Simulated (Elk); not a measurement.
# Zincblende CdS: the rise of the dielectric function from a bootstrap long-range kernel, at zero frequency and below the edge

The random-phase approximation (RPA) lets the electrons of a crystal screen one another through the classical Coulomb field alone. It leaves out the attraction between an excited electron and its hole, which strengthens the response below the absorption edge. A kernel $-\alpha/q^2$ restores part of that attraction at almost no cost. Anyone computing a refractive index needs to know how far it moves the result. The case here is the zincblende form of CdS, a direct-gap semiconductor.

## From the Dyson equation to one scalar formula

In atomic units, let $\chi_0$ be the response of independent particles, a matrix in the reciprocal-lattice vectors $\mathbf G,\mathbf G'$. Let $\bar v$ be the Coulomb interaction without its $\mathbf G=0$ term $v_0=4\pi/q^2$. Then

$$\bar\chi=\chi_0+\chi_0(\bar v+f_{xc})\bar\chi,\qquad \varepsilon=1-v_0\bar\chi_{00}\quad(q\to0).$$

Setting $f_{xc}=0$ defines $\bar\chi_{RPA}$, so that $\bar\chi^{-1}=\bar\chi_{RPA}^{-1}-f_{xc}$ as matrices, or $\bar\chi=\bar\chi_{RPA}+\bar\chi_{RPA}f_{xc}\bar\chi$.

The first approximation is to let the kernel act only on the head, $\mathbf G=\mathbf G'=0$. The head of the last equation then closes on itself:

$$\bar\chi_{00}=\bar\chi_{RPA,00}+\bar\chi_{RPA,00}\,f_{xc}\,\bar\chi_{00}\quad\Rightarrow\quad\frac1{\bar\chi_{00}}=\frac1{\bar\chi_{RPA,00}}-f_{xc}.$$

The local fields inside the RPA are fully kept. With $\bar\chi_{00}=-(\varepsilon-1)/v_0$ and $f_{xc}=-\alpha/q^2$,

$$\frac1{\varepsilon-1}=\frac1{\varepsilon_{RPA}-1}-\frac{\alpha}{4\pi},\qquad \varepsilon-1=\frac{\varepsilon_{RPA}-1}{1-\frac{\alpha}{4\pi}(\varepsilon_{RPA}-1)}.$$

## Fixing the strength

The bootstrap condition, itself a model, sets $f_{xc}=\varepsilon^{-1}(0)/\chi_0(0)$. Since $\chi_{0,00}=-(\varepsilon_0-1)/v_0$, with $\varepsilon_0=\varepsilon_{IP}(0)$ the independent-particle constant,

$$\frac{\alpha}{4\pi}=\frac1{\varepsilon(0)\,(\varepsilon_0-1)}.$$

Write $x=\varepsilon_{RPA}(0)-1$ and $x_0=\varepsilon_0-1$. Inserting $\alpha$ and multiplying by $\varepsilon x x_0(\varepsilon-1)$ gives

$$x_0\varepsilon^2-(x+x_0+xx_0)\,\varepsilon+x=0.$$

At $\varepsilon=1$ the left side equals $-xx_0$, which is negative, so one root lies on each side of 1. The larger is the physical one. Dividing the quadratic by $x_0\varepsilon$ gives the rise directly:

$$\varepsilon-\varepsilon_{RPA}=\frac{x}{x_0}\left(1-\frac1\varepsilon\right).$$

Because local fields make $x<x_0$ here, the static rise must stay below one.

If $\varepsilon_0$ is replaced by $\varepsilon_{RPA}$, the quadratic becomes $(\varepsilon-1)^2=\varepsilon x$, with the larger root $\varepsilon^{(1)}=1+x/2+\sqrt{x^2/4+x}$.

## Data

| quantity | symbol | value | unit | origin |
| --- | --- | --- | --- | --- |
| origin of the cell | $\text{cell}$ | measured (diffraction) | – | structure |
| k-point mesh of the calculation | $\mathbf{k}$ | 9×9×9 | – | setting of the run |
| Lorentzian broadening of the spectrum | $\eta$ | 0.15 | eV | setting of the run |
| least direct gap on the mesh, scissors shift included | $E_g^{dir}$ | 0.8614 | eV | computed [1] |
| scissors shift in both calculations | $\Delta$ | 0 | eV | chosen condition |
| static RPA dielectric constant with local fields | $\varepsilon_{RPA}(0)$ | 6.978 | – | computed [2] |
| photon energy below the edge | $E_b$ | 0.6 | eV | chosen condition |
| RPA ε₁ there | $\varepsilon_{RPA}(E_b)$ | 7.656 | – | computed [2] |
| static constant without local fields (independent particles) | $\varepsilon_{IP}(0)$ | 7.585 | – | computed [2] |

[1] Computed: Elk 11.2.3, DFT, LDA, all-electron APW+lo, Dirac cores, scalar-relativistic bands, ground state.

[2] Computed: Elk 11.2.3, DFT, LDA, all-electron APW+lo, Dirac cores, scalar-relativistic bands, linear-response TDDFT, optical limit.

## Zero frequency

The two susceptibilities are

$$x=6.978-1=5.978,\qquad x_0=7.585-1=6.585.$$

The shorter closure gives

$$\varepsilon^{(1)}(0)=1+\frac{5.978}{2}+\sqrt{\frac{5.978^2}{4}+5.978}=7.851.$$

With $\varepsilon_0$ kept, the linear coefficient is

$$b=5.978+6.585+5.978\times6.585=51.93,$$

and the larger root is

$$\varepsilon(0)=\frac{51.93+\sqrt{51.93^2-4\times5.978\times6.585}}{2\times6.585}=\frac{51.93+50.39}{13.17}=7.769.$$

The rise over the RPA is

$$\delta\varepsilon=7.769-6.978=0.791.$$

The formula for the rise confirms this in round numbers: $0.91\times0.87\approx0.79$.

## Below the edge

The strength of the kernel is

$$\alpha=\frac{4\pi}{7.769\times6.585}=0.246.$$

It is held fixed as the photon energy changes. At $E_b=0.6$ eV,

$$\varepsilon(E_b)=1+\frac{7.656-1}{1-0.246\times(7.656-1)/4\pi}=1+\frac{6.656}{0.8697}=8.653.$$

The rise has grown to $8.653-7.656=0.997$, because the kernel adds slightly more than in proportion to the square of the RPA susceptibility. Neglecting absorption, the refractive index is $n(E_b)=\sqrt{8.653}=2.942$.

A bound exciton would appear as a pole, where the denominator vanishes. That requires

$$\varepsilon_c=1+\frac{4\pi}{0.246}=52.1.$$

The RPA value at 0.6 eV is far below this, and at an ordinary three-dimensional direct edge $\varepsilon_1$ has only a finite cusp. No bound exciton is expected from this kernel, although real CdS has weakly bound ones.

## How far off the full matrix solution may be

The doubt lies in the kernel's elements beyond the head. If they are simply $-\alpha/|\mathbf q+\mathbf G|^2$, they cancel about 2% of the Coulomb term behind the local fields. Those fields lower the constant by $7.585-6.978=0.607$, so the result would rise by only about 0.01.

If the bootstrap condition is instead applied with the whole matrix $\varepsilon^{-1}_{\mathbf{GG}'}$, the shift is larger. Define $P=-v^{1/2}\chi_0v^{1/2}$ and $\bar P=-v^{1/2}\bar\chi v^{1/2}$, and write the kernel as $-v^{1/2}\varepsilon^{-1}v^{1/2}/x_0$. To first order it changes the head by $(\bar P\varepsilon^{-1}\bar P)_{00}/x_0$.

Restoring $v_0$ to the response gives $\varepsilon^{-1}_{0\mathbf G}=-\bar P_{0\mathbf G}/\varepsilon$. With $w^2=\sum_{\mathbf G\ne0}|\bar P_{0\mathbf G}|^2$, the elements coupling the head to other vectors therefore contribute

$$-\frac{2(1-1/\varepsilon)\,w^2}{x_0}\approx-\frac{1.7\,w^2}{x_0}.$$

The remaining elements contribute at most $+w^2/x_0$, so the net shift is downward.

The RPA equation also bounds $w^2$, since

$$x_0-x=w^2+\sum_{\mathbf G,\mathbf G'\ne0}\bar P_{0\mathbf G}P_{\mathbf{GG}'}\bar P_{\mathbf G'0}\ge w^2.$$

Hence $w^2$ is at most about 0.6. As screening at finite $\mathbf G$ is weak, the remaining elements come close to their upper limit, and the shift is about $-0.1$ or smaller in size.

These bounds concern a full solution on the same bands. The LDA gap is much too small for CdS, so a measured dielectric constant should lie lower, by more than the error bars below. The rise is much less sensitive: at fixed $x/x_0$, lowering $\varepsilon$ by one changes it by only about 0.02.

## Committed values

- **Static constant:** $7.769\pm0.1$, with a miss more likely on the high side, for the reason just derived.
- **Static constant with $\varepsilon_0\approx\varepsilon_{RPA}$:** $7.851\pm0.2$. The wider bar allows for the overestimate of the kernel made by this closure.
- **Static rise over the RPA:** $0.791\pm0.1$, with the same uncertainty as the static constant.
- **$\varepsilon_1$ at 0.6 eV:** $8.653\pm0.2$, because the larger susceptibility there amplifies an error in the kernel.

## A biased estimate inside its bars

| quantity | model | reference value | unit | model less reference |
| --- | --- | --- | --- | --- |
| static constant, against the full matrix solution with the kernel on all reciprocal-lattice vectors | 7.769 | 7.703 (a) | – | +0.066 (+0.9 %) |
| static constant with ε₀ ≈ ε_RPA, same reference | 7.851 | 7.703 (a) | – | +0.15 (+1.9 %) |
| rise over the RPA | 0.791 | 0.725 (a) | – | +0.066 (+9.1 %) |
| ε₁ below the edge | 8.653 | 8.557 (a) | – | +0.096 (+1.1 %) |

(a) Full calculation, as in [2].

All four bars held, but every estimate is too high. The 0.9% miss in the static constant flatters the method, because most of that constant was put in as the RPA value. The fairer measure is the rise, which is 9% too large at zero frequency. At 0.6 eV it is 0.997, against about 0.90 from the reference value less the RPA value, so about 11% too large. The shorter closure adds a further 0.082 to the static miss by putting the smaller RPA susceptibility in the kernel's denominator.

The sign of the miss points to its cause. A kernel $-\alpha/|\mathbf q+\mathbf G|^2$ on every vector would have put the full result slightly above the estimate. The matrix bootstrap puts it below, since the elements coupling the head to finite $\mathbf G$ outweigh the weakening of the local fields. With $w^2$ at its limit of 0.6, the earlier expressions give

$$-\frac{(1.7-1)\times0.6}{6.6}\approx-0.06,$$

close to the observed difference. This supports the cause but doesn't prove its size: the limit on $w^2$ overstates the shift, while the limit on the remaining elements understates it.

The earlier text derived this downward shift and then committed the uncorrected values. That was a mistake: the central values should have been lowered.

The kernel thus raises the dielectric function of zincblende CdS by 0.725 at zero frequency and by about 0.90 at 0.6 eV, roughly a tenth of the RPA value in each case. Both calculations share the same bands and the same model of the electron-hole attraction, so their agreement supports the scalar formula, not the kernel.

## Where the formula holds

The formula describes the electrons of a bulk, undoped crystal with its ions held still, at photon energies below the edge. "Zero frequency" therefore means the electronic constant; below the optical phonon energies, the polar lattice of CdS adds its own response. Thermal energy must stay far below the gap, and warming that shifts the gap calls for new bands. Doping adds a free-carrier term and screens the electron-hole attraction.

In crystallites no larger than an exciton, a few nanometres across, confinement and the surface invalidate the bulk $1/q^2$ form. Where local fields are strong, the full matrix must replace the head. Close to the edge, one static $\alpha$ can't produce a series of bound excitons, and the Bethe–Salpeter equation takes over.

Measured cost of this study's runs, whether or not they are used above (Elk, CdS, 2 atoms, k-mesh 9×9×9), all on 4 threads of Arm Neoverse V1, shared host:

| run | level | local-field cutoff | runs | wall time |
| --- | --- | --- | --- | --- |
| SCF | LDA, LAPW | – | 1 | 11 s |
| – | LDA, LAPW | 2 1/bohr | 2 | 2.9 min each |
| SCF | PBE, LAPW | – | 1 | 12 s |
| SCF | mBJ, LAPW | – | 1 | 45 s |
| SCF | mBJ, LAPW, spin-orbit | – | 1 | 3.8 min |

[Starting structures of one or more of these runs were taken from the Crystallography Open Database.]
